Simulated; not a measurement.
# Which way do the moments of EuFe2As2 point?

Aim: the direction that the moments of EuFe2As2 prefer, and how far the answer is converged.

Calculated with an electronic-structure code; LDA with U = 6 eV on Eu f; plane-wave spin-polarised DFT, collinear, default PAW files, self-consistent single point.

### 1. The structure

The structure is tetragonal, space group I4/mmm (No. 139). The conventional cell has a = 3.906 Å, b = 3.906 Å, c = 12.125 Å, α = 90.00°, β = 90.00°, γ = 90.00°. Nearest to Eu lie 8 As at 3.23 Å and 8 Fe at 3.61 Å. Fe has 4 As at 2.38 Å and 4 Fe at 2.76 Å and 4 Eu at 3.61 Å nearest. Nearest to As lie 4 Fe at 2.38 Å and 4 Eu at 3.23 Å. Farther neighbours are not listed.

### 2. The magnetic state

The anisotropy is taken about the ferromagnetic state from the start «ferro +++», the lowest with moments of 1 typed order that finished (3 did not); other orders were not tried. Wavevectors q are in fractions of the reciprocal vectors of the smallest cell of the crystal, not of the conventional one.

Input file input.yaml:

```yaml
crystal:
  lattice:
    - [-1.9531, 1.9531, 6.06235]
    - [1.9531, -1.9531, 6.06235]
    - [1.9531, 1.9531, -6.06235]
  atoms:
    - { symbol: Eu, position: [0.0, 0.0, 0.0], spin: 7.0 }
    - { symbol: Fe, position: [0.25, 0.75, 0.5], spin: 2.8 }
    - { symbol: Fe, position: [0.75, 0.25, 0.5], spin: 2.8 }
    - { symbol: As, position: [0.3625, 0.3625, 0.0] }
    - { symbol: As, position: [0.6375, 0.6375, 0.0] }
magnetization:
  spin_polarized: true
kpoints:
  mp_grid: { grid: [16, 16, 16] }
hamiltonian:
  xc: lda
  hubbard: { sites: [{ species: Eu, l: f, u_eff: 6.0 }] }
scf:
  occupations: { method: fermi_dirac, width: 0.05 }
checkpoint:
  write: ground.run
  compress: false
  write_wavefunctions: false
  write_every: 100000
```

The run is started by

```
> dft run input.yaml --threads 4 --pin off --max-ram 8192MiB --backend cpu --events-out ev --progress --plain --runs-dir out
```

Numbers of over 12 decimals in the logs are rounded to 6 here.

The log of the run:

```text
basis.fft_grid_basis auto: the FFT boxes are laid along the combinations [[1, 0, 1], [0, 1, 1], [0, 0, 1]] of the cell's own vectors, 3.906, 3.906 and 6.662 Å long. The dense box has 27×27×45 points. Along the cell's own vectors, as sized, it would have 45×45×45, 2.78 times as many. Of the 16 symmetry operations that the crystal satisfies within crystal.symmetry.tolerance (time reversal apart; of a slab, those that k [...]
Eu: projections on atomic orbitals take those of the free atom [Kr 4d10] 4f7 5s2 5p6 5d0 6s2, of charge +0.00 (hamiltonian.pseudopotentials.projection_atoms); the dataset's partial waves leave at most 1.0e-3 of an orbital's norm unspanned inside its sphere
Fe: projections on atomic orbitals take those of the free atom [Ne] 3s2 3p6 3d6 4s2, of charge +0.00 (hamiltonian.pseudopotentials.projection_atoms); the dataset's partial waves leave at most 1.1e-6 of an orbital's norm unspanned inside its sphere
As: projections on atomic orbitals take those of the free atom [Ar] 3d10 4s2 4p3, of charge +0.00 (hamiltonian.pseudopotentials.projection_atoms); the dataset's partial waves leave at most 1.7e-6 of an orbital's norm unspanned inside its sphere
Engine: dft, aarch64-unknown-linux-gnu
Pseudopotentials: kind: paw
Pseudopotential: Eu, paw, valence charge 17, recommended cutoff 420 eV (normal), Eu.paw
Pseudopotential: Fe, paw, valence charge 16, recommended cutoff 420 eV (normal), Fe.paw
Pseudopotential: As, paw, valence charge 15, recommended cutoff 420 eV (normal), As.paw
Functional definition: SPW92
  exchange = slater_x
  correlation = pw_c
Crystal: 5 atoms, lattice volume = 92.502 Å³
Basis set: ecut = 420 eV, 1849 PW (Γ), FFT grids on a1+a3, a2+a3, a3
Bands: 55, of which v1, the nominal top of the filled ones, is band 40 counted from 1 (39 counted from 0)
Symmetry: 16 space group operations
Space group: I4/mmm (ITA 139), of the structure as read, at distance tolerance 4.5e-5 Å
Magnetic group: BNS 139.531 (UNI 1191), of the structure as read, at distance tolerance 4.5e-5 Å
k-points: 349 of 4096
Non-local potential: Eu, projectors of the file, l = 0: 3, l = 1: 2, l = 2: 2, l = 3: 3
Non-local potential: Fe, projectors of the file, l = 0: 3, l = 1: 2, l = 2: 3, l = 3: 1
Non-local potential: As, projectors of the file, l = 0: 2, l = 1: 2, l = 2: 3, l = 3: 1
PAW form: soft (Blöchl's): semilocal exchange-correlation on the pseudo side does not see the compensation charge
PAW frozen core: Eu, regenerated for the run's functional, and the local potential with it (the file was generated under x = pbe(κ = 0.804, μ = 0.219515), c = pbe(β = 0.066725))
PAW frozen core: Fe, regenerated for the run's functional, and the local potential with it (the file was generated under x = pbe(κ = 0.804, μ = 0.219515), c = pbe(β = 0.066725))
PAW frozen core: As, regenerated for the run's functional, and the local potential with it (the file was generated under x = pbe(κ = 0.804, μ = 0.219515), c = pbe(β = 0.066725))
PAW one-centre angular grid: Eu, 590 points (default); XC on 64 Gauss nodes
PAW one-centre angular grid: Fe, 590 points (default); XC on 64 Gauss nodes
PAW one-centre angular grid: As, 590 points (default); XC on 64 Gauss nodes
Initial density: superposition of atomic densities (chi_scale 0.1, normalization cell)
Starting moments: Σ|m| = 5.6 μB on 2 of 5 sites
Initial wavefunctions: pseudopotential atomic-orbital guess
Functional: x = slater, c = lda
SCF iter   1: F=—  HF=-26954.744009 eV  |F-HF|=—  |Δ(HF+E_count)|=         —  Δρ=9.15e-2 (↑4.17e-2 ↓9.15e-2)  dr2=1.30e1  dr2_m=2.85e0  M=9.936 μB ∫|m|=10.346 μB  β_m=0.30  ethr=3.10e-3  ⟨swp⟩=5.9  Hψ=131518  notcnv=0  defer=108
preconditioner: auto → Kerker (q_TF=auto, 2.657 Å⁻¹)  [metal: Δε(μ)=0.001 eV  Ē_g=10.616 eV  σ=0.050 eV  W_gap=0.01  n_scr=32 (ndim 8)  ℏωp=24.7 eV  f_vac=0.000  D(μ)=6.21/eV (n_scr^D=62)]
[...]
Initial density: handed on by an earlier stage of this run
Starting moments: Σ|m| = 5.6 μB on 2 of 5 sites; this step starts from the density that it was given
[...]
iteration 1: the SCF starts in the orbital order of the open f shells that the search before it chose, by its bands or by converging an SCF in each of two, with that order's moments; no other order was found more than 0.2 meV higher (one found slightly lower counts as degenerate)
preconditioner: auto → Kerker (q_TF=auto, 2.657 Å⁻¹)  [metal: Δε(μ)=0.001 eV  Ē_g=10.214 eV  σ=0.050 eV  W_gap=0.00  n_scr=32 (ndim 8)  ℏωp=24.7 eV  f_vac=0.000  D(μ)=5.07/eV (n_scr^D=50)]
spin=Collinear: Kerker preconditioning applied to the charge; magnetization (m = ρ↑ − ρ↓) channel mixes plain (no charge-response kernel on spin).
[...]
SCF iter  14: F=—  HF=-26955.460759 eV  |F-HF|=—  |Δ(HF+E_count)|=   8.24e-3  Δρ=1.81e-3 (↑1.59e-3 ↓1.81e-3)  dr2=2.35e-4  dr2_m=2.41e-3  M=6.037 μB ∫|m|=8.326 μB  β_m=0.15  ethr=1.35e-6  ⟨swp⟩=2.7  Hψ=77260  notcnv=0  defer=2099
SCF iter  15: F=—  HF=-26955.461202 eV  |F-HF|=—  |Δ(HF+E_count)|=   4.43e-4  Δρ=1.46e-3 (↑1.43e-3 ↓1.46e-3)  dr2=1.62e-4  dr2_m=1.75e-3  M=6.061 μB ∫|m|=8.298 μB  β_m=0.30  ethr=2.97e-7  ⟨swp⟩=2.0  Hψ=56478  notcnv=0  defer=1983
SCF iter  16: F=—  HF=-26955.462280 eV  |F-HF|=—  |Δ(HF+E_count)|=   1.08e-3  Δρ=9.25e-4 (↑6.21e-4 ↓9.25e-4)  dr2=1.64e-4  dr2_m=4.87e-4  M=6.131 μB ∫|m|=8.220 μB  β_m=0.50  ethr=2.05e-7  ⟨swp⟩=2.2  Hψ=65458  notcnv=0  defer=2463
SCF iter  17: F=—  HF=-26955.462952 eV  |F-HF|=—  |Δ(HF+E_count)|=         —  Δρ=3.15e-4 (↑7.40e-5 ↓3.15e-4)  dr2=1.66e-4  dr2_m=2.12e-5  M=6.230 μB ∫|m|=8.113 μB  ethr=2.05e-7  ⟨swp⟩=2.3  Hψ=65339  notcnv=0  defer=3123
Mixer restart at iter 17: flushing history
SCF iter  18: F=—  HF=-26955.468484 eV  |F-HF|=—  |Δ(HF+E_count)|=         —  Δρ=8.12e-5 (↑4.88e-5 ↓8.12e-5)  dr2=1.81e-5  dr2_m=2.55e-7  M=8.055 μB ∫|m|=8.254 μB  β_m=0.50  ethr=9.46e-9  ⟨swp⟩=3.0  Hψ=64854  notcnv=0  defer=2
SCF iter  19: F=—  HF=-26955.468487 eV  |F-HF|=—  |Δ(HF+E_count)|=   2.18e-6  Δρ=1.32e-4 (↑8.02e-5 ↓1.32e-4)  dr2=4.16e-5  dr2_m=6.83e-7  M=8.057 μB ∫|m|=8.255 μB  β_m=0.34  ethr=9.46e-9  ⟨swp⟩=2.0  Hψ=71008  notcnv=0  defer=2  recentre
SCF iter  20: F=—  HF=-26955.468483 eV  |F-HF|=—  |Δ(HF+E_count)|=   3.54e-6  Δρ=7.29e-6 (↑5.48e-6 ↓7.29e-6)  dr2=3.34e-7  dr2_m=6.79e-9  M=8.055 μB ∫|m|=8.254 μB  β_m=0.58  ethr=9.46e-9  ⟨swp⟩=2.0  Hψ=62517  notcnv=0  defer=2
SCF iter  21: F=—  HF=-26955.468483 eV  |F-HF|=—  |Δ(HF+E_count)|=   2.26e-8  Δρ=3.70e-6 (↑2.35e-6 ↓3.70e-6)  dr2=4.40e-8  dr2_m=4.36e-9  M=8.056 μB ∫|m|=8.254 μB  β_m=0.65  ethr=4.23e-10  ⟨swp⟩=2.0  Hψ=42785  notcnv=0  defer=2
SCF iter  22: F=-26955.468483 eV  HF=-26955.468483 eV  |F-HF|=1.15e-8  |Δ(HF+E_count)|=   6.49e-9  Δρ=4.23e-6 (↑2.11e-6 ↓4.23e-6)  dr2=1.35e-8  dr2_m=6.32e-9  M=8.056 μB ∫|m|=8.255 μB  ethr=5.57e-11  ⟨swp⟩=2.0  Hψ=107678  notcnv=0
SCF 1 converged in 22 iterations: F = -26955.468483 eV  dr2 = 1.35e-8
[...]
SCF converged after 33 iterations (11 of them in the search for the orbital order of the open f shells)
Magnetization: 8.0557 μB (43.5279 up, 35.4721 down)
Absolute magnetization: 8.2513 μB (∫|ρ↑−ρ↓|, with the PAW one-centre terms)
Spin contamination: 0.0220 ħ² per cell (⟨S²⟩ above its minimum at these occupations)
Per-site moments (μB) at R_I (Å): [(6.920375, 1.330821), (0.497340, 0.982683), (0.497340, 0.982683), (-0.034607, 0.982683), (-0.034607, 0.982683)]
Free energy (F): -26955.468483 eV
Harris-Foulkes:  -26955.468483 eV  (|F-HF|=1.15e-8)
Internal energy: -26955.426585 eV  (E = F + TS)
E sigma→0 (E₀):  -26955.447534 eV
Entropy (-TS):   -0.041898 eV (-8.380 meV/atom)
Fermi energy:    13.402933 eV
--- Per-component energies (eV) ---
  E_band       = -924.034522
  E_kinetic    = 1266.210205
  E_local      = -10844.445843  (includes V_loc(G=0)·N_el)
  E_nonlocal   = -398.257660
  E_hartree    = 5058.868940
  E_xc         = -568.014328
  E_vxc        = -665.146350  (∫ρ·V_xc dr)
  E_hubbard    = 0.160666  (on-site DFT+U / exact-exchange correction)
  E_vhub       = -20.601084  (the Hubbard potential's part of the band-sum identity)
  E_paw        = -12313.066340  (= ΣΔE_a)
  E_vpaw       = -379.544583  (= ΣTr[D̂ρ^β])
  E_aug_tail   = 0.001574  (compensation charges beyond the density's cutoff)
  E_ewald      = -9162.972219
  E_core_change = 6.088420  (= ΣΔE_core)
  E_smearing   = -0.041898  (= −TS)
  E_closure    = -0.000000  (closes the sum)
  Σ components = -26955.468483   (vs F -26955.468483, Δ=0.00e0)
Occupation matrices written to <dir>
```

Run time: 4.6 min. Hardware: 4 threads of Arm Neoverse V1, shared host; peak memory 3.9 GiB; 18 min of CPU time.

In the SCF lines HF is the Harris–Foulkes energy and dr2 the Hartree energy of the density residual, in eV; the loop may stop once dr2 is under the threshold and the program's other checks hold. Hψ counts applications of the Hamiltonian.

Site moment by atom:

| atom | site moment (μB) |
| --- | --- |
| Eu1 | 6.92 |
| Fe2 | 0.50 |
| Fe3 | 0.50 |
| As4 | -0.03 |
| As5 | -0.03 |

### 3. Anisotropy on a 20×20×20 mesh

Without spin–orbit coupling the computed energy does not depend on the moments' direction. This run adds it in second variation and turns the moments along several directions.

input.yaml, the sections that differ from step 2:

```yaml
crystal:
  lattice:
    - [-1.9531, 1.9531, 6.06235]
    - [1.9531, -1.9531, 6.06235]
    - [1.9531, 1.9531, -6.06235]
  atoms:
    - { symbol: Eu, position: [0.0, 0.0, 0.0], spin: 6.9 }
    - { symbol: Fe, position: [0.25, 0.75, 0.5] }
    - { symbol: Fe, position: [0.75, 0.25, 0.5] }
    - { symbol: As, position: [0.3625, 0.3625, 0.0] }
    - { symbol: As, position: [0.6375, 0.6375, 0.0] }
scf:
  occupations: { method: fermi_dirac, width: 0.05 }
  lower_state_search: "off"
output:
  eigenstates:
    nscf_kmesh: { grid: [20, 20, 20] }
    top_band: c120
    magnetocrystalline_anisotropy: {}
checkpoint:
  read: ground.run
# magnetization, kpoints, hamiltonian: as in step 2
```

The log of the run:

```text
Warning: checkpoint.read: spin seed differs: saved …, current …; the loaded state replaces the seed-built initial guess (but the starting_ns of a DFT+U solve that opens without the state's occupation matrices), so the run may converge into the producing seed's basin, or, where the symmetry group that follows from this deck's starting moments and starting_ns does not hold the saved magnetisation, lose that magnetisation at its first build. Where atoms have moved since the state was saved, this difference can also decide whether moments are moved with them. A self-consistent run of this deck without the state starts from its starting moments and, under a DFT+U term, its starting_ns
[...]
Crystal: 5 atoms, lattice volume = 92.502 Å³
Basis set: ecut = 420 eV, 1849 PW (Γ), FFT grids on a1+a3, a2+a3, a3
Bands: 52, of which v1, the nominal top of the filled ones, is band 40 counted from 1 (39 counted from 0)
[... 1 set-up line left out ...]
[...]
k-points: 349 of 4096
[...]
SCF iter   1: F=—  HF=-26955.468483 eV  |F-HF|=—  |Δ(HF+E_count)|=         —  Δρ=4.18e-6 (↑2.30e-6 ↓4.18e-6)  dr2=1.39e-8  dr2_m=6.38e-9  M=8.056 μB ∫|m|=8.255 μB  β_m=0.30  ethr=1.22e-7  ⟨swp⟩=3.6  Hψ=241634  notcnv=0
eigensolver tolerance schedule: the retry pair's looser diagonalisation over-reported the residual by 6949.98 of it (diagonalisation noise at 0.38 of the residual, at the tolerance the schedule requests for it); recorded, not acted on — ethr = c·dr2/N_el stays at c = 1.0e-1
[...]
SCF iter   2: F=-26955.468483 eV  HF=-26955.468483 eV  |F-HF|=2.11e-9  |Δ(HF+E_count)|=   1.63e-7  Δρ=2.64e-6 (↑2.64e-6 ↓1.76e-6)  dr2=3.38e-9  dr2_m=3.73e-9  M=8.056 μB ∫|m|=8.255 μB  ethr=1.76e-11  ⟨swp⟩=9.0  Hψ=156289  notcnv=0
SCF 1 converged in 2 iterations: F = -26955.468483 eV  dr2 = 3.38e-9
[...]
NSCF: frozen V_eff on 641 k-points
Magnetocrystalline anisotropy: 0 of 641 k-points coupled
Magnetocrystalline anisotropy: 42 of 641 k-points coupled
[...]
Magnetocrystalline anisotropy: 641 of 641 k-points coupled
WARN: output.eigenstates.magnetocrystalline_anisotropy: its error can be most of it. The directions' energies differ by 1.79e-4 eV, and taking the induced magnetisation to first order in the spin–orbit coupling leaves an estimated error of 2.93e-4 eV. Compare self-consistent runs with magnetization.spin_orbit
SCF converged after 2 iterations
Magnetization: 8.0557 μB (43.5279 up, 35.4721 down)
Absolute magnetization: 8.2513 μB (∫|ρ↑−ρ↓|, with the PAW one-centre terms)
[...]
Per-site moments (μB) at R_I (Å): [(6.920377, 1.330821), (0.497343, 0.982683), (0.497343, 0.982683), (-0.034607, 0.982683), (-0.034607, 0.982683)]
Free energy (F): -26955.468483 eV
[...]
Internal energy: -26955.426586 eV  (E = F + TS)
E sigma→0 (E₀):  -26955.447534 eV
Entropy (-TS):   -0.041897 eV (-8.379 meV/atom)
Fermi energy:    13.402905 eV
[...]
--- Band table (eV; the first three rows and the last of 698) ---
  k-point 0 ↑: bands = [... 36 lower, 11.4078, 11.4078, 12.2623, 12.6760, 13.1674, 13.1674, 13.1717, 13.5260, ... 8 higher]
  k-point 1 ↑: bands = [... 36 lower, 11.3959, 11.3989, 12.2957, 12.6506, 13.0898, 13.1269, 13.1322, 13.5168, ... 8 higher]
  k-point 2 ↑: bands = [... 36 lower, 11.3793, 11.4482, 12.3692, 12.6073, 12.8946, 13.0066, 13.0115, 13.4949, ... 8 higher]
  k-point 348 ↓: bands = [... 36 lower, 13.8123, 14.2751, 14.9742, 15.8836, 15.8836, 16.9023, 18.6203, 18.6881, ... 8 higher]
Occupation matrices written to <dir>
```

Elapsed: 9.7 min, on 4 threads; peak memory 5.1 GiB; 37 min of CPU time.

Numbers from this step:

- free energy: -26955.4685 eV
- magnetization: 8.056 μB
- symmetry operations: 16
- final state: ferromagnetic
- electrons in the Hubbard shells: 6.974 electrons
- kernel scale: 1.003
- Goldstone residual: 0.005605
- uniaxial constants K1, K2: 0.1697, 0.008431 meV
- K1, K2 by tetrahedra: 0.2254, 0.005651 meV

Force theorem, second variation; meV a cell from the first direction. Anisotropy, by row:

| x | y | z | energy (meV) | energy tetrahedra (meV) | beyond first order (meV) | spread (meV) | spread tetrahedra (meV) | on atom Eu1 (meV) | on atom Fe2 (meV) | on atom Fe3 (meV) | on atom As4 (meV) | on atom As5 (meV) |
| --- | --- | --- | --- | --- | --- | --- | --- | --- | --- | --- | --- | --- |
| 0 | 0 | 1 | 0 | 0 | 0.2933 | 0 | 0 | 0 | 0 | 0 | 0 | 0 |
| -0.7071 | 0.7071 | 0 | 0.1772 | 0.2301 | 0.208 | 0.05704 | 0.2336 | 0.3074 | -0.06706 | -0.06706 | -0.01467 | -0.01467 |
| -1 | 0 | 0 | 0.179 | 0.2321 | 0.2078 | 0.05753 | 0.2403 | 0.3107 | -0.06721 | -0.06721 | -0.01504 | -0.01504 |
| -0.5 | 0.5 | 0.7071 | 0.08672 | 0.1139 | 0.1592 | 0.0284 | 0.1181 | 0.1505 | -0.03349 | -0.03349 | -0.007182 | -0.007182 |

Energies count from the first direction. The columns «spread» are the scatter between sub-meshes. A cell here is the cell of the run, with 5 atoms. «Beyond first order» is the run's estimate of what its approximation leaves out. The last columns give the parts found on single atoms, which need not add up to the whole.

The directions spread over 0.179 meV a cell, the easiest of those tried, (0.00, 0.00, 1.00), lying 0° from the conventional c axis. The largest of the run's measures of uncertainty (scatter between sub-meshes where computed, gap between the sums, terms beyond first order) is 0.293 meV.

### 4. Anisotropy on a 14×14×14 mesh

Differences of this size are sensitive to the sampling, so the pass is repeated on another mesh.

Edit input.yaml of step 3 so:

```diff
@@ -23,3 +23,3 @@
   eigenstates:
-    nscf_kmesh: { grid: [20, 20, 20] }
+    nscf_kmesh: { grid: [14, 14, 14] }
     top_band: c120
```

The log of the run:

```text
[...]
Crystal: 5 atoms, lattice volume = 92.502 Å³
Basis set: ecut = 420 eV, 1849 PW (Γ), FFT grids on a1+a3, a2+a3, a3
Bands: 52, of which v1, the nominal top of the filled ones, is band 40 counted from 1 (39 counted from 0)
[... 1 set-up line left out ...]
[...]
k-points: 349 of 4096
[...]
SCF iter   2: F=-26955.468483 eV  HF=-26955.468483 eV  |F-HF|=2.11e-9  |Δ(HF+E_count)|=   1.63e-7  Δρ=2.64e-6 (↑2.64e-6 ↓1.76e-6)  dr2=3.38e-9  dr2_m=3.73e-9  M=8.056 μB ∫|m|=8.255 μB  ethr=1.76e-11  ⟨swp⟩=9.0  Hψ=156289  notcnv=0
SCF 1 converged in 2 iterations: F = -26955.468483 eV  dr2 = 3.38e-9
[...]
Magnetocrystalline anisotropy: 0 of 244 k-points coupled
Magnetocrystalline anisotropy: 42 of 244 k-points coupled
[...]
Magnetocrystalline anisotropy: 244 of 244 k-points coupled
[...]
SCF converged after 2 iterations
Magnetization: 8.0557 μB (43.5279 up, 35.4721 down)
Absolute magnetization: 8.2513 μB (∫|ρ↑−ρ↓|, with the PAW one-centre terms)
[...]
Per-site moments (μB) at R_I (Å): [(6.920377, 1.330821), (0.497343, 0.982683), (0.497343, 0.982683), (-0.034607, 0.982683), (-0.034607, 0.982683)]
Free energy (F): -26955.468483 eV
[...]
Internal energy: -26955.426586 eV  (E = F + TS)
E sigma→0 (E₀):  -26955.447534 eV
Entropy (-TS):   -0.041897 eV (-8.379 meV/atom)
Fermi energy:    13.402905 eV
[...]
--- Band table (eV; the first three rows and the last of 698) ---
  k-point 0 ↑: bands = [... 36 lower, 11.4078, 11.4078, 12.2623, 12.6760, 13.1674, 13.1674, 13.1717, 13.5260, ... 8 higher]
  k-point 1 ↑: bands = [... 36 lower, 11.3959, 11.3989, 12.2957, 12.6506, 13.0898, 13.1269, 13.1322, 13.5168, ... 8 higher]
  k-point 2 ↑: bands = [... 36 lower, 11.3793, 11.4482, 12.3692, 12.6073, 12.8946, 13.0066, 13.0115, 13.4949, ... 8 higher]
  k-point 348 ↓: bands = [... 36 lower, 13.8123, 14.2751, 14.9742, 15.8836, 15.8836, 16.9023, 18.6203, 18.6881, ... 8 higher]
Occupation matrices written to <dir>
```

It took 4.2 min on 4 threads; peak memory 4.1 GiB.

Read from the output:

| Property | Result |
| --- | --- |
| free energy | -26955.4685 eV |
| magnetization | 8.056 μB |
| symmetry operations | 16 |
| final state | ferromagnetic |
| electrons in the Hubbard shells | 6.974 electrons |
| kernel scale | 1.003 |
| Goldstone residual | 0.005591 |
| uniaxial constants K1, K2 | 0.1634, 0.008719 meV |
| K1, K2 by tetrahedra | 0.1888, 0.007110 meV |

Force theorem, second variation; meV a cell from the first direction. Anisotropy, by row:

| x | y | z | energy (meV) | energy tetrahedra (meV) | beyond first order (meV) | spread (meV) | spread tetrahedra (meV) | on atom Eu1 (meV) | on atom Fe2 (meV) | on atom Fe3 (meV) | on atom As4 (meV) | on atom As5 (meV) |
| --- | --- | --- | --- | --- | --- | --- | --- | --- | --- | --- | --- | --- |
| 0 | 0 | 1 | 0 | 0 | 0.2933 | 0 | 0 | 0 | 0 | 0 | 0 | 0 |
| -0.7071 | 0.7071 | 0 | 0.1714 | 0.1961 | 0.208 | 0.1347 | 0.6156 | 0.3078 | -0.06995 | -0.06995 | -0.01444 | -0.01444 |
| -1 | 0 | 0 | 0.1729 | 0.1956 | 0.2078 | 0.135 | 0.5906 | 0.3111 | -0.07026 | -0.07026 | -0.0148 | -0.0148 |
| -0.5 | 0.5 | 0.7071 | 0.08371 | 0.09621 | 0.1592 | 0.06738 | 0.3206 | 0.1507 | -0.03502 | -0.03502 | -0.007073 | -0.007073 |

The directions spread over 0.173 meV a cell, the easiest of those tried, (0.00, 0.00, 1.00), lying 0° from the conventional c axis. The largest of the run's measures of uncertainty (scatter between sub-meshes where computed, gap between the sums, terms beyond first order) is 0.616 meV.

### 5. The meshes together

| mesh | range of energies (meV a cell) | easiest, from c (°) | time |
| --- | --- | --- | --- |
| 14×14×14 | 0.173 | 0 | 4.2 min |
| 20×20×20 | 0.179 | 0 | 9.7 min |

### 6. Outcome

```
spread of the directions' energies : 0.179 meV a cell
largest measure of uncertainty     : 0.293 meV
```

**Reading.** The easy direction is not determined: the directions spread over 0.179 meV a cell, while its error estimate, its scatter between sub-meshes or the gap between its two sums reaches 0.293 meV. Between the last two meshes the direction of the smeared sum stays and the size goes from 0.173 to 0.179 meV.

**Limits.** The dipole–dipole energy is not included. The cell is a database entry; whether it is the phase that this substance takes at low temperature was not checked, so the results belong to this structure alone. The 4f shell is half filled, so it carries no orbital moment to first order.

[Logs and program files are shortened in this print: banners, set-up blocks, solver, clock and traceback lines can be left out without a mark of their own.]

[Logs are printed without paths, hosts, clocks, repeated set-up lines and the standing remarks that a program may print on its own settings, such as how far it seeks lower states.]

[Hosts, paths, dates, database ids (printed as entryN), source tags and the programs' standing remarks are cut or masked in the printed files.]

[Where a cell is said to come from a database of computed structures, the database is the Materials Project.]
